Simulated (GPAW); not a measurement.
## Near-edge structure at the O K edge of MgO (Periclase, Fm-3m)

What does one-electron theory with a core hole give for the O K edge of MgO (Periclase, Fm-3m)?

Calculated with GPAW 26.7.0; X-ray absorption from dipole matrix elements to empty bands, plane-wave PAW PBE.

Report form: the programs' logs are mostly left out.

The database entry behind the starting cell differs from later determinations by our own check (about 0.1 % long), so it need not match the best structure at ambient conditions.

## 1. The starting structure

The structure is cubic, space group Fm-3m (No. 225). The conventional cell has a = 4.217 Å, b = 4.217 Å, c = 4.217 Å, α = 90.00°, β = 90.00°, γ = 90.00°. Nearest to Mg lie 6 O at 2.11 Å. O has 6 Mg at 2.11 Å nearest. Farther neighbours and most contacts between anions are not listed.

## 2. The field without a hole

The ground state comes first: it tells whether the system has a gap, which decides how the excited electron is treated.

scf.py reads:

```python
import numpy as np
from ase import Atoms
from ase.parallel import parprint, paropen
from gpaw import GPAW, PW, FermiDirac, Mixer, MixerDif, setup_paths
from gpaw.test import gen
setup_paths.insert(0, '.')
gen('O', name='nch1s', xcname='PBE', corehole=(1, 0, 0), write_xml=True)

atoms = Atoms('MgO',
    cell=[[0, 2.1085, 2.1085],
     [2.1085, 0, 2.1085],
     [2.1085, 2.1085, 0]],
    scaled_positions=[[0, 0, 0],
     [0.5, 0.5, 0.5]],
    pbc=True)
atoms.calc = calc = GPAW(legacy_gpaw=True, mode=PW(500), xc='PBE', setups={1: 'nch1s'},
    kpts={'size': (10, 10, 10), 'gamma': True}, occupations=FermiDirac(0.05),
    charge=0, mixer=Mixer(0.1, 5, 50), maxiter=150,
    convergence={'density': 0.0001}, txt='scf.txt')
energy = atoms.get_potential_energy() + calc.get_reference_energy()
ef = calc.get_fermi_level()
out = dict(energy=energy, fermi=ef, forces=atoms.get_forces().tolist())
parprint(f'all-electron energy {energy:.4f} eV, Fermi level {ef:.4f} eV')
ev = np.array([[calc.get_eigenvalues(k, s) for k in range(len(calc.get_ibz_k_points()))] for s in range(calc.get_number_of_spins())])
out['homo'], out['lumo'], out['counts'] = ev[ev < ef].max(), ev[ev > ef].min(), sorted(set((ev < ef).sum((0, 2)).tolist()))
out['filled'] = (ev[:, 0] < ef).sum(1).tolist()
import json
with paropen('out.json', 'w') as f:
    json.dump(out, f)
```

Command:

```console
$ OMP_NUM_THREADS=1 python scf.py
```

Run time: 5.1 s. Hardware: 1 thread of Arm Neoverse V2, shared host; peak memory 0.14 GiB.

The mesh shows a gap of 4.74 eV, so the hole is first treated in a charged cell, without the excited electron.

## 3. Spectrum without a core hole, O atom 2

This cheap baseline ignores the attraction of the hole: it shows the absorber's empty states as they are in the ground state. The data set with a hole of occupation 0 only carries the core orbital.

The absorber has 6 Mg at 2.11 Å (octahedral, site symmetry m-3m).

xas.py reads:

```python
import numpy as np
from ase import Atoms
from ase.parallel import parprint, paropen
from gpaw import GPAW, PW, FermiDirac, Mixer, MixerDif, setup_paths
from gpaw.test import gen
setup_paths.insert(0, '.')
gen('O', name='nch1s', xcname='PBE', corehole=(1, 0, 0), write_xml=True)

atoms = Atoms('MgO',
    cell=[[0, 2.1085, 2.1085],
     [2.1085, 0, 2.1085],
     [2.1085, 2.1085, 0]],
    scaled_positions=[[0, 0, 0],
     [0.5, 0.5, 0.5]],
    pbc=True)
atoms.calc = calc = GPAW(legacy_gpaw=True, mode=PW(500), xc='PBE', setups={1: 'nch1s'},
    kpts={'size': (10, 10, 10), 'gamma': True}, occupations=FermiDirac(0.02),
    charge=0, mixer=Mixer(0.1, 5, 50), maxiter=150,
    convergence={'density': 0.0001}, txt='scf.txt')
energy = atoms.get_potential_energy() + calc.get_reference_energy()
ef = calc.get_fermi_level()
out = dict(energy=energy, fermi=ef, forces=atoms.get_forces().tolist())
parprint(f'all-electron energy {energy:.4f} eV, Fermi level {ef:.4f} eV')
ev = np.array([[calc.get_eigenvalues(k, s) for k in range(len(calc.get_ibz_k_points()))] for s in range(calc.get_number_of_spins())])
out['homo'], out['lumo'], out['counts'] = ev[ev < ef].max(), ev[ev > ef].min(), sorted(set((ev < ef).sum((0, 2)).tolist()))
out['filled'] = (ev[:, 0] < ef).sum(1).tolist()

from gpaw.xas import XAS
nb = int(calc.get_number_of_electrons() / 2) + 15
top = nb
nscf = calc.fixed_density(kpts={'size': (9, 9, 9), 'gamma': True},
    convergence={'eigenstates': 1.0}, txt='nscf.txt')
nscf.diagonalize_full_hamiltonian(nbands=nb)
cell = atoms.cell.array
ops = [cell.T @ U.T @ np.linalg.inv(cell.T) for U in nscf.wfs.kd.symmetry.op_scc]
filled = [8]  # bands filled in the ground state, by spin
E = np.arange(-25, 34, 0.1)
fwhm = np.interp(E, [4, 25], [0.9, 3.5])
Y, X, zero, highest = 0, 0, 1e9, 1e9
for spin in range(nscf.get_number_of_spins()):
    xas = XAS(nscf, mode='all', center=1, spin=spin)
    eps = xas.eps_kn
    d = xas.sigma_cmkn  # core-to-band dipole matrix elements, k weights included
    T = np.einsum('amkn,bmkn->abkn', d, d.conj()).real
    T = sum(np.einsum('ai,ijkn,bj->abkn', R, T, R) for R in ops) / len(ops)
    empty = np.ones_like(eps, bool) & (np.arange(nb) >= filled[spin])
    zero, highest = min(zero, eps[empty].min()), min(highest, eps[:, top - 1].min())
    lines = [(eps, T, empty)] if spin == 0 else lines + [(eps, T, empty)]
for eps, T, empty in lines:
    f = np.einsum('aakn->akn', T).reshape(3, -1)
    x = eps.ravel() - zero
    w = np.interp(x, E, fwhm) / 2.35482
    g = np.exp(-0.5 * ((E[:, None] - x) / w) ** 2) / (w * (2 * np.pi) ** 0.5)
    Y = Y + (f * empty.ravel()) @ g.T
    X = X + (f * ~empty.ravel()) @ g.T
out.update(E=E.round(2).tolist(), xas=Y.tolist(), xes=X.tolist(), zero=zero, valid=highest - zero, nk=len(eps), nb=nb)
for i in range(0, len(E), 10):
    parprint(f'{E[i]:7.2f}', *(f'{v:10.3e}' for v in Y[:, i]))
import json
with paropen('out.json', 'w') as f:
    json.dump(out, f)
```

Command:

```console
$ OMP_NUM_THREADS=1 python xas.py
```

The job ended after 17 s (1 thread; peak memory 0.18 GiB).

The O K spectrum, O atom 2, no core hole (energy from the lowest empty level; intensity scaled to a mean of 1 over the first 20 eV):

| E (eV) | intensity |
| --- | --- |
| -2.0 | 0.00 |
| -1.5 | 0.00 |
| -1.0 | 0.00 |
| -0.5 | 0.00 |
| 0.0 | 0.00 |
| 0.5 | 0.03 |
| 1.0 | 0.06 |
| 1.5 | 0.12 |
| 2.0 | 0.24 |
| 2.5 | 0.30 |
| 3.0 | 0.55 |
| 3.5 | 0.69 |
| 4.0 | 0.89 |
| 4.5 | 1.17 |
| 5.0 | 1.31 |
| 5.5 | 1.41 |
| 6.0 | 1.54 |
| 6.5 | 2.32 |
| 7.0 | 3.62 |
| 7.5 | 4.15 |
| 8.0 | 3.35 |
| 8.5 | 1.99 |
| 9.0 | 1.00 |
| 9.5 | 0.52 |
| 10.0 | 0.33 |
| 10.5 | 0.31 |
| 11.0 | 0.42 |
| 11.5 | 0.65 |
| 12.0 | 0.95 |
| 12.5 | 1.19 |
| 13.0 | 1.29 |
| 13.5 | 1.27 |
| 14.0 | 1.16 |
| 14.5 | 1.00 |
| 15.0 | 0.84 |
| 15.5 | 0.71 |
| 16.0 | 0.64 |
| 16.5 | 0.61 |
| 17.0 | 0.61 |
| 17.5 | 0.60 |
| 18.0 | 0.56 |
| 18.5 | 0.49 |
| 19.0 | 0.41 |
| 19.5 | 0.36 |
| 20.0 | 0.34 |
| 20.5 | 0.37 |
| 21.0 | 0.46 |
| 21.5 | 0.60 |
| 22.0 | 0.79 |
| 22.5 | 1.01 |
| 23.0 | 1.23 |
| 23.5 | 1.40 |
| 24.0 | 1.49 |
| 24.5 | 1.49 |
| 25.0 | 1.38 |
| 25.5 | 1.21 |
| 26.0 | 1.01 |
| 26.5 | 0.83 |
| 27.0 | 0.69 |
| 27.5 | 0.60 |
| 28.0 | 0.54 |
| 28.5 | 0.52 |
| 29.0 | 0.51 |
| 29.5 | 0.51 |
| 30.0 | 0.51 |
| 30.5 | 0.53 |
| 31.0 | 0.55 |
| 31.5 | 0.58 |
| 32.0 | 0.61 |

Main maxima below 24 eV (height): 7.4 eV (4.15) and 13.1 eV (1.30). A K edge sees empty p states on the absorber.

The same matrix elements for filled bands give the O K emission of O atom 2 (ground-state approximation; energy from the lowest empty level, largest value 1):

| E (eV) | emission |
| --- | --- |
| -24.00 | 0.00 |
| -23.25 | 0.00 |
| -22.50 | 0.00 |
| -21.75 | 0.00 |
| -21.00 | 0.00 |
| -20.25 | 0.00 |
| -19.50 | 0.00 |
| -18.75 | 0.00 |
| -18.00 | 0.00 |
| -17.25 | 0.00 |
| -16.50 | 0.00 |
| -15.75 | 0.00 |
| -15.00 | 0.00 |
| -14.25 | 0.00 |
| -13.50 | 0.00 |
| -12.75 | 0.00 |
| -12.00 | 0.00 |
| -11.25 | 0.00 |
| -10.50 | 0.00 |
| -9.75 | 0.01 |
| -9.00 | 0.16 |
| -8.25 | 0.39 |
| -7.50 | 0.26 |
| -6.75 | 0.39 |
| -6.00 | 0.85 |
| -5.25 | 0.81 |
| -4.50 | 0.13 |
| -3.75 | 0.00 |
| -3.00 | 0.00 |
| -2.25 | 0.00 |
| -1.50 | 0.00 |
| -0.75 | 0.00 |
| 0.00 | 0.00 |
| 0.75 | 0.00 |
| 1.50 | 0.00 |
| 2.25 | 0.00 |
| 3.00 | 0.00 |

Emission maxima: -8.2 eV (0.39) and -5.6 eV (1.00).

## 4. Supercell without a hole, the energy reference

The photon energy needs a difference of total energies, so the cell and mesh of the coming hole run are first run without a hole.

Changes to scf.py since step 2:

```diff
@@ -8,11 +8,25 @@
 
-atoms = Atoms('MgO',
-    cell=[[0, 2.1085, 2.1085],
-     [2.1085, 0, 2.1085],
-     [2.1085, 2.1085, 0]],
+atoms = Atoms('Mg8O8',
+    cell=[[0, 4.217, 4.217],
+     [4.217, 0, 4.217],
+     [4.217, 4.217, 0]],
     scaled_positions=[[0, 0, 0],
-     [0.5, 0.5, 0.5]],
+     [0, 0, 0.5],
+     [0, 0.5, 0],
+     [0.5, 0, 0],
+     [0, 0.5, 0.5],
+     [0.5, 0, 0.5],
+     [0.5, 0.5, 0],
+     [0.5, 0.5, 0.5],
+     [0.25, 0.25, 0.25],
+     [0.25, 0.25, 0.75],
+     [0.25, 0.75, 0.25],
+     [0.75, 0.25, 0.25],
+     [0.25, 0.75, 0.75],
+     [0.75, 0.25, 0.75],
+     [0.75, 0.75, 0.25],
+     [0.75, 0.75, 0.75]],
     pbc=True)
-atoms.calc = calc = GPAW(legacy_gpaw=True, mode=PW(500), xc='PBE', setups={1: 'nch1s'},
-    kpts={'size': (10, 10, 10), 'gamma': True}, occupations=FermiDirac(0.05),
+atoms.calc = calc = GPAW(legacy_gpaw=True, mode=PW(500), xc='PBE', setups={8: 'nch1s'},
+    kpts={'size': (4, 4, 4), 'gamma': True}, occupations=FermiDirac(0.02),
     charge=0, mixer=Mixer(0.1, 5, 50), maxiter=150,
```

Command:

```console
$ OMP_NUM_THREADS=1 python scf.py
```

The job ended after 72 s (1 thread; peak memory 0.32 GiB).

Reference energy: -60018.242 eV with the cores included.

## 5. Spectrum with FCH, O atom 2

The holes are 6.0 Å apart. In GPAW the data set carries the hole's charge, so charge=0 means a charged cell and charge=-1 a neutral one. The excited electron is left out and a uniform background balances the charge. After the field has converged, empty bands are computed with the density fixed and the dipole matrix elements are summed.

Changes to xas.py since step 3:

```diff
@@ -6,13 +6,27 @@
 setup_paths.insert(0, '.')
-gen('O', name='nch1s', xcname='PBE', corehole=(1, 0, 0), write_xml=True)
+gen('O', name='fch1s', xcname='PBE', corehole=(1, 0, 1), write_xml=True)
 
-atoms = Atoms('MgO',
-    cell=[[0, 2.1085, 2.1085],
-     [2.1085, 0, 2.1085],
-     [2.1085, 2.1085, 0]],
+atoms = Atoms('Mg8O8',
+    cell=[[0, 4.217, 4.217],
+     [4.217, 0, 4.217],
+     [4.217, 4.217, 0]],
     scaled_positions=[[0, 0, 0],
-     [0.5, 0.5, 0.5]],
+     [0, 0, 0.5],
+     [0, 0.5, 0],
+     [0.5, 0, 0],
+     [0, 0.5, 0.5],
+     [0.5, 0, 0.5],
+     [0.5, 0.5, 0],
+     [0.5, 0.5, 0.5],
+     [0.25, 0.25, 0.25],
+     [0.25, 0.25, 0.75],
+     [0.25, 0.75, 0.25],
+     [0.75, 0.25, 0.25],
+     [0.25, 0.75, 0.75],
+     [0.75, 0.25, 0.75],
+     [0.75, 0.75, 0.25],
+     [0.75, 0.75, 0.75]],
     pbc=True)
-atoms.calc = calc = GPAW(legacy_gpaw=True, mode=PW(500), xc='PBE', setups={1: 'nch1s'},
-    kpts={'size': (10, 10, 10), 'gamma': True}, occupations=FermiDirac(0.02),
+atoms.calc = calc = GPAW(legacy_gpaw=True, mode=PW(500), xc='PBE', setups={8: 'fch1s'},
+    kpts={'size': (4, 4, 4), 'gamma': True}, occupations=FermiDirac(0.02),
     charge=0, mixer=Mixer(0.1, 5, 50), maxiter=150,
@@ -28,11 +42,10 @@
 from gpaw.xas import XAS
-nb = int(calc.get_number_of_electrons() / 2) + 15
-top = nb
-nscf = calc.fixed_density(kpts={'size': (9, 9, 9), 'gamma': True},
-    convergence={'eigenstates': 1.0}, txt='nscf.txt')
-nscf.diagonalize_full_hamiltonian(nbands=nb)
+nb = int(calc.get_number_of_electrons() / 2) + 92
+top, nb = nb, nb + 8 + nb // 12
+nscf = calc.fixed_density(kpts={'size': (5, 5, 5), 'gamma': True}, nbands=nb,
+    convergence={'bands': top, 'eigenstates': 1e-5}, maxiter=60, txt='nscf.txt')
 cell = atoms.cell.array
 ops = [cell.T @ U.T @ np.linalg.inv(cell.T) for U in nscf.wfs.kd.symmetry.op_scc]
-filled = [8]  # bands filled in the ground state, by spin
-E = np.arange(-25, 34, 0.1)
+filled = [64]  # bands filled in the ground state, by spin
+E = np.arange(-6, 34, 0.1)
 fwhm = np.interp(E, [4, 25], [0.9, 3.5])
@@ -40,3 +53,3 @@
 for spin in range(nscf.get_number_of_spins()):
-    xas = XAS(nscf, mode='all', center=1, spin=spin)
+    xas = XAS(nscf, mode='all', center=8, spin=spin)
     eps = xas.eps_kn
```

Command:

```console
$ OMP_NUM_THREADS=1 python xas.py
```

The job ended after 3.7 min (1 thread; peak memory 0.49 GiB).

The O K spectrum, O atom 2, full core hole (charged cell) (energy from the lowest empty level; intensity scaled to a mean of 1 over the first 20 eV):

| E (eV) | intensity |
| --- | --- |
| -2.0 | 0.00 |
| -1.4 | 0.00 |
| -0.8 | 0.00 |
| -0.2 | 0.00 |
| 0.4 | 0.03 |
| 1.0 | 0.10 |
| 1.6 | 0.25 |
| 2.2 | 0.36 |
| 2.8 | 0.82 |
| 3.4 | 1.56 |
| 4.0 | 2.32 |
| 4.6 | 2.68 |
| 5.2 | 2.57 |
| 5.8 | 2.28 |
| 6.4 | 2.83 |
| 7.0 | 3.40 |
| 7.6 | 2.16 |
| 8.2 | 0.75 |
| 8.8 | 0.31 |
| 9.4 | 0.25 |
| 10.0 | 0.23 |
| 10.6 | 0.25 |
| 11.2 | 0.39 |
| 11.8 | 0.69 |
| 12.4 | 1.00 |
| 13.0 | 1.14 |
| 13.6 | 1.11 |
| 14.2 | 0.97 |
| 14.8 | 0.77 |
| 15.4 | 0.58 |
| 16.0 | 0.48 |
| 16.6 | 0.45 |
| 17.2 | 0.46 |
| 17.8 | 0.48 |
| 18.4 | 0.47 |
| 19.0 | 0.47 |
| 19.6 | 0.49 |
| 20.2 | 0.57 |
| 20.8 | 0.72 |
| 21.4 | 0.92 |
| 22.0 | 1.15 |
| 22.6 | 1.34 |
| 23.2 | 1.46 |
| 23.8 | 1.46 |
| 24.4 | 1.34 |
| 25.0 | 1.15 |
| 25.6 | 0.92 |
| 26.2 | 0.71 |
| 26.8 | 0.55 |
| 27.4 | 0.45 |
| 28.0 | 0.41 |
| 28.6 | 0.40 |
| 29.2 | 0.42 |

Main maxima below 24 eV (height): 4.7 eV (2.69), 6.9 eV (3.42), 13.1 eV (1.15) and 23.5 eV (1.47). 

The hole costs E(hole) − E(ground) = 530.95 eV, and the lowest empty level of the hole cell on the spectrum's mesh lies at 9.16 eV, which puts the zero at 540.11 eV. One term is added: -8.91 eV, since the hole is spin-paired here and a spin-polarised one costs that much less in the free atom (computed apart). The photon energy is then 531.20 eV. The functional and the charged cell's background leave an error of a few eV in such absolute values.

## 6. Excitation energy, O atom 2

With the excited electron kept in the cell the system stays neutral, and the energy difference is an excitation energy by itself. In a small cell that electron takes up a good share of the lowest empty band, or all of one, which shifts the value from the true onset.

Changed against the first core-hole run: core hole to XCH, with the smearing that suits a partly filled band.

Changes to scf.py since step 4:

```diff
@@ -6,3 +6,3 @@
 setup_paths.insert(0, '.')
-gen('O', name='nch1s', xcname='PBE', corehole=(1, 0, 0), write_xml=True)
+gen('O', name='fch1s', xcname='PBE', corehole=(1, 0, 1), write_xml=True)
 
@@ -29,5 +29,5 @@
     pbc=True)
-atoms.calc = calc = GPAW(legacy_gpaw=True, mode=PW(500), xc='PBE', setups={8: 'nch1s'},
-    kpts={'size': (4, 4, 4), 'gamma': True}, occupations=FermiDirac(0.02),
-    charge=0, mixer=Mixer(0.1, 5, 50), maxiter=150,
+atoms.calc = calc = GPAW(legacy_gpaw=True, mode=PW(500), xc='PBE', setups={8: 'fch1s'},
+    kpts={'size': (4, 4, 4), 'gamma': True}, occupations=FermiDirac(0.04),
+    charge=-1, mixer=Mixer(0.1, 5, 50), maxiter=150,
     convergence={'density': 0.0001}, txt='scf.txt')
```

Command:

```console
$ OMP_NUM_THREADS=1 python scf.py
```

It took 83 s on 1 thread; peak memory 0.32 GiB.

The total-energy difference is 541.54 eV. With the free-atom term of -8.91 eV for this edge, the photon energy is 532.63 eV.

## 7. What the core hole does

Both curves are counted from their own zero, so only the shift of weight within the empty states shows.

| E (eV) | no hole | FCH |
| --- | --- | --- |
| -2.0 | 0.00 | 0.00 |
| -1.0 | 0.00 | 0.00 |
| 0.0 | 0.00 | 0.01 |
| 1.0 | 0.06 | 0.10 |
| 2.0 | 0.24 | 0.30 |
| 3.0 | 0.55 | 1.03 |
| 4.0 | 0.89 | 2.32 |
| 5.0 | 1.31 | 2.65 |
| 6.0 | 1.54 | 2.32 |
| 7.0 | 3.62 | 3.40 |
| 8.0 | 3.35 | 1.11 |
| 9.0 | 1.00 | 0.28 |
| 10.0 | 0.33 | 0.23 |
| 11.0 | 0.42 | 0.32 |
| 12.0 | 0.95 | 0.81 |
| 13.0 | 1.29 | 1.14 |
| 14.0 | 1.16 | 1.02 |
| 15.0 | 0.84 | 0.70 |
| 16.0 | 0.64 | 0.48 |
| 17.0 | 0.61 | 0.45 |
| 18.0 | 0.56 | 0.48 |
| 19.0 | 0.41 | 0.47 |
| 20.0 | 0.34 | 0.54 |
| 21.0 | 0.46 | 0.78 |
| 22.0 | 0.79 | 1.15 |
| 23.0 | 1.23 | 1.43 |
| 24.0 | 1.49 | 1.43 |
| 25.0 | 1.38 | 1.15 |
| 26.0 | 1.01 | 0.78 |
| 27.0 | 0.69 | 0.51 |
| 28.0 | 0.54 | 0.41 |
| 29.0 | 0.51 | 0.41 |

With each curve scaled to its own mean, the area from −2 to 6 eV with the hole is 7.6 against 3.8, and the centre of weight from −1 to 20 eV moves by -1.0 eV: the hole pulls the absorber's empty states down.

## 8. Outcome

| Item | Value |
| --- | --- |
| absorber and edge | O K, atom 2 of the ground-state input (counted from 1) |
| surroundings | 6 Mg at 2.11 Å (octahedral, site symmetry m-3m) |
| highest intensity below 16 eV | 6.9 eV above the zero, height 3.42 |
| photon energy of the zero, with the added terms | 531.2 eV (raw 540.1 eV; uncertain by a few eV) |

What this shows: The O K edge of atom 2, with 6 Mg at 2.11 Å (octahedral, site symmetry m-3m), has its highest intensity of the first 16 eV at 6.9 eV above the zero, near 538 eV in photon energy (uncertain by a few eV), 3.4 times the mean level of the first 20 eV (Gaussian full width 0.9 eV up to 4 eV, rising linearly to 3.5 eV at 25 eV). With each curve scaled to its own mean, the area from −2 to 6 eV with the hole is 7.6 against 3.8, and the centre of weight from −1 to 20 eV moves by -1.0 eV: the hole pulls the absorber's empty states down. The neutral-cell energy lies +1.4 eV from the charged-cell zero, a gap made of the charged-cell error and of where the added electron settles. The holes are only 6.0 Å apart, so the shape is probably not converged with cell size; no larger cell was run here. The mesh is coarse (0.26 Å⁻¹ between points), so small maxima may be mesh ripples. Lifetime broadening is put in by hand, and intensities beyond about 20 eV depend on it and on the partial waves. The structure is a published determination, not relaxed.

[Logs are printed without paths, hosts, clocks, repeated set-up lines and the standing remarks that a program may print on its own settings, such as how far it seeks lower states.]

[Hosts, paths, dates, database ids (printed as entryN), source tags and the programs' standing remarks are cut or masked in the printed files.]

[Lists of maxima count a maximum above −3 eV only where it reaches 4 % of the highest in the window and stands out from its surroundings by 2 % of it (1.5 % where it reaches 55 %); shoulders and weaker maxima are passed over, and of the rest the first, up to two pre-edge ones and the few strongest are named.]
